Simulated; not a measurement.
## Al2HgS4 (I-4): Ta_Al, q = 0

Aim: the structure, spin and electronic states of Ta_Al in Al2HgS4 (I-4) with charge 0. The model is a cell of 56 host atoms with 1 Al taken out and 1 Ta put in.

Main program and level: unnamed code; plane-wave PAW DFT, PBEsol; relaxation and single points of a defect supercell.

**1. Starting point**

The cell holds 56 atoms: 15 Al, 8 Hg, 32 S and 1 Ta. Cell: a = 12.839 Å, b = 12.839 Å, c = 12.839 Å, α = 129.2°, β = 129.2°, γ = 74.7°. It derives from Al2HgS4 (space group I-4). Nearest the centre at fractional (0.625, 0.375, 0.750): Ta36 at 0.00 Å, S54 at 2.26 Å, S39 at 2.26 Å, S14 at 2.26 Å, S41 at 2.26 Å, Al44 at 3.75 Å, Hg45 at 3.75 Å, Al9 at 3.75 Å.

As a file:

```xyz
56
Lattice="-5.5083 5.5083 10.2057 5.5083 -5.5083 10.2057 5.5083 5.5083 -10.2057" Properties=species:S:1:pos:R:3 pbc="T T T"
Al    2.7542    0.0000    2.5514
Al    0.0000    0.0000    5.1028
Hg    0.0000    0.0000    0.0000
S     1.2609   -1.2552    3.7011
S     1.4932    4.0094   -1.4017
S     1.4989    1.4932    1.4017
S     1.2552    1.2609    6.5045
Al    5.5083    2.7542   -2.5514
Al    2.7542    2.7542    0.0000
Hg    2.7542    2.7542   -5.1028
S     4.0151    1.4989   -1.4017
S     4.2474    6.7635   -6.5045
S     4.2531    4.2474   -3.7011
S     4.0094    4.0151    1.4017
Al    5.5083   -2.7542    7.6542
Al    2.7542   -2.7542   10.2057
Hg    2.7542   -2.7542    5.1028
S     4.0151   -4.0094    8.8039
S     4.2474    1.2552    3.7011
S     4.2531   -1.2609    6.5045
S     4.0094   -1.4932   11.6074
Al    8.2625    0.0000    2.5514
Al    5.5083    0.0000    5.1028
Hg    5.5083    0.0000    0.0000
S     6.7692   -1.2552    3.7011
S     7.0015    4.0094   -1.4017
S     7.0072    1.4932    1.4017
S     6.7635    1.2609    6.5045
Al    0.0000    2.7542    7.6542
Al   -2.7542    2.7542   10.2057
Hg   -2.7542    2.7542    5.1028
S    -1.4932    1.4989    8.8039
S    -1.2609    6.7635    3.7011
S    -1.2552    4.2474    6.5045
S    -1.4989    4.0151   11.6074
Ta    2.7542    5.5083    2.5514
Al    0.0000    5.5083    5.1028
Hg    0.0000    5.5083    0.0000
S     1.2609    4.2531    3.7011
S     1.4932    9.5177   -1.4017
S     1.4989    7.0015    1.4017
S     1.2552    6.7692    6.5045
Al    2.7542    0.0000   12.7571
Al    0.0000    0.0000   15.3085
Hg    0.0000    0.0000   10.2057
S     1.2609   -1.2552   13.9068
S     1.4932    4.0094    8.8039
S     1.4989    1.4932   11.6074
S     1.2552    1.2609   16.7102
Al    5.5083    2.7542    7.6542
Al    2.7542    2.7542   10.2057
Hg    2.7542    2.7542    5.1028
S     4.0151    1.4989    8.8039
S     4.2474    6.7635    3.7011
S     4.2531    4.2474    6.5045
S     4.0094    4.0151   11.6074
```

Known beforehand: the electronic dielectric constant, (6.12, 6.12, 5.71), and the static one, (10.48, 10.48, 9.47), computed on the host (DFPT, PBEsol).

The cell's shortest repeat is 11.0 Å.

**2. Relaxing the atoms, PBEsol**

The atoms start from small random displacements, which break the site symmetry. Forces are taken at one point at (¼, ¼, ¼).

Contents of q0.relax/input.yaml:

```yaml
crystal:
  lattice:
    - [-2.75415189, 2.75415189, 5.10282578]
    - [2.75415189, -2.75415189, 5.10282578]
    - [2.75415189, 2.75415189, -5.10282578]
  atoms:
    - { symbol: Al, position: [0.25, 0.75, 0.5] }
    - { symbol: Al, position: [0.5, 0.5, 0.0] }
    - { symbol: Hg, position: [0.0, 0.0, 0.0] }
    - { symbol: S, position: [0.13477845, 0.59156486, 0.00103587] }
    - { symbol: S, position: [0.59052899, 0.13374258, 0.99896413] }
    - { symbol: S, position: [0.40843514, 0.40947101, 0.54321359] }
    - { symbol: S, position: [0.86625742, 0.86522155, 0.45678641] }
  supercell: [2, 2, 2]
  defects: [{ substitution: { at: 35, symbol: Ta } }]
basis:
  ecutwfc: 420
  xc_grid: 2
hamiltonian:
  xc: pbesol
kpoints:
  mp_grid: { grid: [1, 1, 1], shift: [0.25, 0.25, 0.25] }
scf:
  occupations: { method: fixed }
  max_iter: 100
output:
  forces: true
  charged_corrections: { epsilon: [6.12, 6.12, 5.71], static_epsilon: [10.48, 10.48, 9.47] }
relax:
  f_tol: 0.02
  max_steps: 80
  random_displacement: { seed: 4657 }
checkpoint:
  write: "../q0.relax.run"
  compress: false
  write_wavefunctions: true
  write_every: 100000
```

Command:

```
> dft run input.yaml --threads 4 --pin off --max-ram 6594MiB --backend cpu --events-out ev --progress --plain --runs-dir out
```

Numbers of over 12 decimals in the logs are rounded to 6 here.

Log:

```text
[... repeated set-up lines and file paths are left out, and long positions are rounded to six places ...]
Engine: dft, aarch64-unknown-linux-gnu
Pseudopotentials: kind: paw
Pseudopotential: Al, paw, valence charge 3, recommended cutoff 420 eV (normal), Al.paw
Pseudopotential: Hg, paw, valence charge 20, recommended cutoff 420 eV (normal), Hg.paw
Pseudopotential: S, paw, valence charge 6, recommended cutoff 420 eV (normal), S.paw
Pseudopotential: Ta, paw, valence charge 13, recommended cutoff 420 eV (normal), Ta.paw
Functional definition: PBEsol
  exchange = pbesol_x
  correlation = pbesol_c
Crystal: 56 atoms, lattice volume = 1238.615 Å³
Basis set: ecut = 420 eV, 24211 PW (Γ), exchange–correlation on 180×180×180 points (8 copies of the dense FFT grid, shifted against one another)
Bands: 261, of which v1, the nominal top of the filled ones, is band 205 counted from 1 (204 counted from 0)
Symmetry: 1 space group operations
k-points: 1
Non-local potential: Al, projectors of the file, l = 0: 2, l = 1: 2, l = 2: 1
Non-local potential: Hg, projectors of the file, l = 0: 3, l = 1: 2, l = 2: 2, l = 3: 1
Non-local potential: S, projectors of the file, l = 0: 2, l = 1: 2, l = 2: 2
Non-local potential: Ta, projectors of the file, l = 0: 3, l = 1: 2, l = 2: 2, l = 3: 1
PAW form: soft (Blöchl's): semilocal exchange-correlation on the pseudo side does not see the compensation charge
PAW frozen core: Al, regenerated for the run's functional, and the local potential with it (the file was generated under x = pbe(κ = 0.804, μ = 0.219515), c = pbe(β = 0.066725))
PAW frozen core: Hg, regenerated for the run's functional, and the local potential with it (the file was generated under x = pbe(κ = 0.804, μ = 0.219515), c = pbe(β = 0.066725))
PAW frozen core: S, regenerated for the run's functional, and the local potential with it (the file was generated under x = pbe(κ = 0.804, μ = 0.219515), c = pbe(β = 0.066725))
PAW frozen core: Ta, regenerated for the run's functional, and the local potential with it (the file was generated under x = pbe(κ = 0.804, μ = 0.219515), c = pbe(β = 0.066725))
PAW one-centre angular grid: Al, 110 points (default); XC on 64 Gauss nodes
PAW one-centre angular grid: Hg, 590 points (default); XC on 64 Gauss nodes
PAW one-centre angular grid: S, 110 points (default); XC on 64 Gauss nodes
PAW one-centre angular grid: Ta, 590 points (default); XC on 64 Gauss nodes
Initial density: superposition of atomic densities (neutral atoms: chi_scale 0, normalization atom), corrected by the library's trained network
Initial wavefunctions: pseudopotential atomic-orbital guess
Functional: x = pbesol(κ = 0.804, μ = 0.123457), c = pbesol(β = 0.046)
SCF iter   1: F=—  HF=-155378.550864 eV  |F-HF|=—  |Δ(HF+E_count)|=         —  Δρ=8.44e-3  dr2=2.04e0  ethr=1.77e-3  ⟨swp⟩=5.0  Hψ=832  notcnv=0  defer=53
preconditioner: auto → Resta (q_TF=auto, 2.269 Å⁻¹)  ε∞=4.9  [insulator: Δε(μ)=0.496 eV  Ē_g=9.794 eV  n_scr=250 (ndim 8)  ℏωp=19.4 eV  f_vac=0.002  ε∞_Penn≈4.9]
SCF iter   2: F=—  HF=-155378.223864 eV  |F-HF|=—  |Δ(HF+E_count)|=   3.27e-1  Δρ=3.26e-3  dr2=2.56e-1  ethr=4.98e-4  ⟨swp⟩=3.0  Hψ=454  notcnv=0  defer=54
SCF iter   3: F=—  HF=-155378.178808 eV  |F-HF|=—  |Δ(HF+E_count)|=   4.51e-2  Δρ=1.83e-3  dr2=5.71e-2  ethr=6.24e-5  ⟨swp⟩=4.0  Hψ=414  notcnv=0  defer=54
SCF iter   4: F=—  HF=-155378.168654 eV  |F-HF|=—  |Δ(HF+E_count)|=   1.02e-2  Δρ=7.97e-4  dr2=1.29e-2  ethr=1.39e-5  ⟨swp⟩=3.0  Hψ=289  notcnv=0  defer=54
SCF iter   5: F=—  HF=-155378.165949 eV  |F-HF|=—  |Δ(HF+E_count)|=   2.70e-3  Δρ=1.72e-4  dr2=6.70e-4  ethr=3.16e-6  ⟨swp⟩=3.0  Hψ=413  notcnv=0  defer=54
SCF iter   6: F=—  HF=-155378.166998 eV  |F-HF|=—  |Δ(HF+E_count)|=   1.05e-3  Δρ=4.66e-5  dr2=5.11e-5  ethr=1.63e-7  ⟨swp⟩=2.0  Hψ=334  notcnv=0  defer=54
SCF iter   7: F=-155378.167002 eV  HF=-155378.167002 eV  |F-HF|=2.07e-7  |Δ(HF+E_count)|=   4.47e-6  Δρ=1.33e-5  dr2=3.44e-6  ethr=2.44e-9  ⟨swp⟩=5.0  Hψ=805  notcnv=0
SCF 1 converged in 7 iterations: F = -155378.167002 eV  dr2 = 3.44e-6
  greatest PAW one-centre occupation: 1.000 electrons in one spin orbital (limit 2), on the Hg atom at site 37 (counted from 0), in its partial waves of l = 0
relax step   1: F+E_penalty+E_count = -155378.16700186 eV  Δ(F+E_penalty+E_count) = +0.000e0 eV  max|allowed force component| = 1.546e0 eV/Å  Δτ_max = 0.0000 Å  (7 SCF iters, dr2 threshold 1.00e-5 eV, accepted)
[... the SCF cycles and remarks between the steps are left out from here to the last step ...]
relax step   2: F+E_penalty+E_count = -155379.25324261 eV  Δ(F+E_penalty+E_count) = -1.086e0 eV  max|allowed force component| = 5.247e-1 eV/Å  Δτ_max = 0.1572 Å  (6 SCF iters, dr2 threshold 1.00e-4 eV, accepted)
relax step   3: F+E_penalty+E_count = -155379.39311039 eV  Δ(F+E_penalty+E_count) = -1.399e-1 eV  max|allowed force component| = 3.897e-2 eV/Å  Δτ_max = 0.0586 Å  (6 SCF iters, dr2 threshold 1.72e-5 eV, accepted)
relax step   4: F+E_penalty+E_count = -155379.39432554 eV  Δ(F+E_penalty+E_count) = -1.215e-3 eV  max|allowed force component| = 1.113e-1 eV/Å  Δτ_max = 0.0273 Å  (7 SCF iters, accepted)
relax step   5: F+E_penalty+E_count = -155379.39656616 eV  Δ(F+E_penalty+E_count) = -2.241e-3 eV  max|allowed force component| = 3.982e-3 eV/Å  Δτ_max = 0.0171 Å  (6 SCF iters, dr2 threshold 7.74e-7 eV, accepted)
iter 1 solved again at ethr=6.46e-11 eV; its pass at ethr=3.10e-3 eV (dr2=2.65e-7 eV) is discarded
SCF iter   1: F=—  HF=-155379.396513 eV  |F-HF|=—  |Δ(HF+E_count)|=         —  Δρ=4.29e-6  dr2=2.65e-7  ethr=6.46e-11  ⟨swp⟩=1.0  Hψ=616  notcnv=0  defer=49
SCF iter   2: F=—  HF=-155379.396566 eV  |F-HF|=—  |Δ(HF+E_count)|=   5.29e-5  Δρ=2.62e-6  dr2=1.17e-7  ethr=6.46e-11  ⟨swp⟩=2.0  Hψ=213  notcnv=0  defer=49
SCF iter   3: F=-155379.396566 eV  HF=-155379.396566 eV  |F-HF|=3.49e-9  |Δ(HF+E_count)|=   5.37e-8  Δρ=8.60e-7  dr2=1.17e-8  ethr=2.44e-11  ⟨swp⟩=4.0  Hψ=668  notcnv=0
SCF 6 converged in 3 iterations: F = -155379.396566 eV  dr2 = 1.17e-8
relax step   6: F+E_penalty+E_count = -155379.39656621 eV  Δ(F+E_penalty+E_count) = -4.694e-8 eV  max|allowed force component| = 4.001e-3 eV/Å  Δτ_max = 0.0000 Å  (3 SCF iters, accepted)
NSCF: frozen V_eff on 1 k-points
the band table was solved once a step of the walk had ended and its energy, with any forces and stress, was formed, with the checks that follow a solve (1194 applications of the Hamiltonian). They found nothing against the state; [...]
SCF converged after 3 iterations
Free energy (F): -155379.396566 eV
Harris-Foulkes:  -155379.396566 eV  (|F-HF|=3.49e-9)
Internal energy: -155379.396566 eV  (E = F + TS)
E sigma→0 (E₀):  -155379.396566 eV
Fermi energy:    7.520982 eV
--- Per-component energies (eV) ---
  E_band       = -4624.548790
  E_kinetic    = 8970.652311
  E_local      = -37825.659531  (includes V_loc(G=0)·N_el)
  E_nonlocal   = 1701.153802
  E_hartree    = 15962.856626
  E_xc         = -5633.747960
  E_vxc        = -5528.391941  (∫ρ·V_xc dr)
  E_paw        = -112190.747089  (= ΣΔE_a)
  E_vpaw       = -3868.024056  (= ΣTr[D̂ρ^β])
  E_aug_tail   = 0.007416  (compensation charges beyond the density's cutoff)
  E_ewald      = -26369.024461
  E_core_change = 5.112320  (= ΣΔE_core)
  E_smearing   = -0.000000  (= −TS)
  E_closure    = 0.000000  (closes the sum)
  Σ components = -155379.396566   (vs F -155379.396566, Δ=0.00e0)
--- Forces (eV/Å), atoms counted from 1 ---
  atom   1  Al    -0.00049284     0.00268913     0.00065853
  atom   2  Al    -0.00021397     0.00007272     0.00212790
  [... 6 atoms left out ...]
  atom   9  Al     0.00127942     0.00180030     0.00069351
  [... 4 atoms left out ...]
  atom  14  S      0.00012433    -0.00073639    -0.00031358
  [... 15 atoms left out ...]
  atom  30  Al     0.00040716    -0.00316569     0.00068054
  [... 5 atoms left out ...]
  atom  36  Ta    -0.00147360    -0.00198422     0.00359732
  [... 1 atom left out ...]
  atom  38  Hg    -0.00031668     0.00095670     0.00015868
  atom  39  S     -0.00043164     0.00122610    -0.00104255
  [... 1 atom left out ...]
  atom  41  S     -0.00268627    -0.00110524    -0.00038555
  [... 2 atoms left out ...]
  atom  44  Al    -0.00121755    -0.00007794    -0.00063083
  atom  45  Hg     0.00018493    -0.00108116     0.00063187
  [... 8 atoms left out ...]
  atom  54  S      0.00327991    -0.00297461    -0.00065380
  [... 2 atoms left out ...]
  max |Σ_I F_I| component: 3.34e-5 eV/Å
--- Band table (eV) ---
  k-point 0: bands = ["-108.3805", "-108.3803", "-108.3803", "-108.3802", [... 253 left out ...] "11.7440", "11.7633", "11.7685", "11.8313"]
--- Relaxed structure (6 steps of the walk, 6 accepted, 0 SCFs on fresh bases) ---
  F+E_penalty+E_count = -155379.39656621 eV   max|allowed force component| = 4.001e-3 eV/Å
  atoms:
    - { symbol: Al, position: [0.125134, 0.375462, 0.249911] }
    - { symbol: Al, position: [0.248853, 0.248453, -0.002023] }
    [... 6 atoms left out ...]
    - { symbol: Al, position: [0.242098, 0.246456, 0.493096] }
    [... 4 atoms left out ...]
    - { symbol: S, position: [0.428924, 0.427911, 0.728334] }
    [... 15 atoms left out ...]
    - { symbol: Al, position: [0.753014, 0.249186, 0.006855] }
    [... 5 atoms left out ...]
    - { symbol: Ta, position: [0.624710, 0.374903, 0.750129] }
    [... 1 atom left out ...]
    - { symbol: Hg, position: [0.495798, -0.009117, 0.494426] }
    - { symbol: S, position: [0.571550, 0.300273, 0.501323] }
    [... 1 atom left out ...]
    - { symbol: S, position: [0.699380, 0.200814, 0.771733] }
    [... 2 atoms left out ...]
    - { symbol: Al, position: [0.750249, 0.757206, 0.003945] }
    - { symbol: Hg, position: [0.496159, 0.501628, 0.005564] }
    [... 8 atoms left out ...]
    - { symbol: S, position: [0.798911, 0.570547, 0.998870] }
    [... 2 atoms left out ...]
```

It took 83 s on 4 threads of Arm Neoverse V1, shared host; peak memory 2.2 GiB; 5.3 min of CPU time.

Step by step:

```
step  energy less that of the first step (eV)  largest force component (eV/Å)
   1                                   0.0000                          1.5455
   2                                  -1.0862                          0.5247
   3                                  -1.2261                          0.0390
   4                                  -1.2273                          0.1113
   5                                  -1.2296                          0.0040
   6                                  -1.2296                          0.0040
```

The atoms that moved most (Å, from the sites as typed, ahead of the random displacement, the mean shift of all atoms taken out):

```
atom      dx      dy      dz  length
Hg17  -0.003   0.063   0.076   0.098
Hg52   0.002  -0.063   0.073   0.097
Hg45   0.060   0.002  -0.074   0.095
Hg38  -0.059  -0.002  -0.074   0.094
 S54  -0.004  -0.002   0.086   0.087
 S39   0.005   0.004   0.086   0.086
 S41   0.005  -0.002  -0.085   0.085
 S14  -0.004   0.004  -0.085   0.085
```

The largest force component ends at 0.0040 eV/Å, within the tolerance of 0.02 eV/Å. The energy fell by 1.23 eV, counted from the randomly displaced start.

Neighbours of Ta36 at the end:

```
atom  distance (Å)
 S41         2.304
 S14         2.304
 S39         2.304
 S54         2.304
Al44         3.825
Al37         3.826
Al30         3.827
 Al9         3.828
Hg45         3.848
Hg38         3.848
Hg17         3.851
Hg52         3.851
```

(Part 1 of 2 ends here.)

[Logs are printed without paths, hosts, clocks, repeated set-up lines and the standing remarks that a program may print on its own settings, such as how far it seeks lower states.]

[Hosts, paths, dates, database ids (printed as entryN), source tags and the programs' standing remarks are cut or masked in the printed files.]

[A defect's name tells the site on which it was built; relaxed atoms can leave that site.]

[For some hosts the program warned that the k-mesh of the response run may be too coarse for force constants and the static dielectric constant; such warnings are not shown here.]
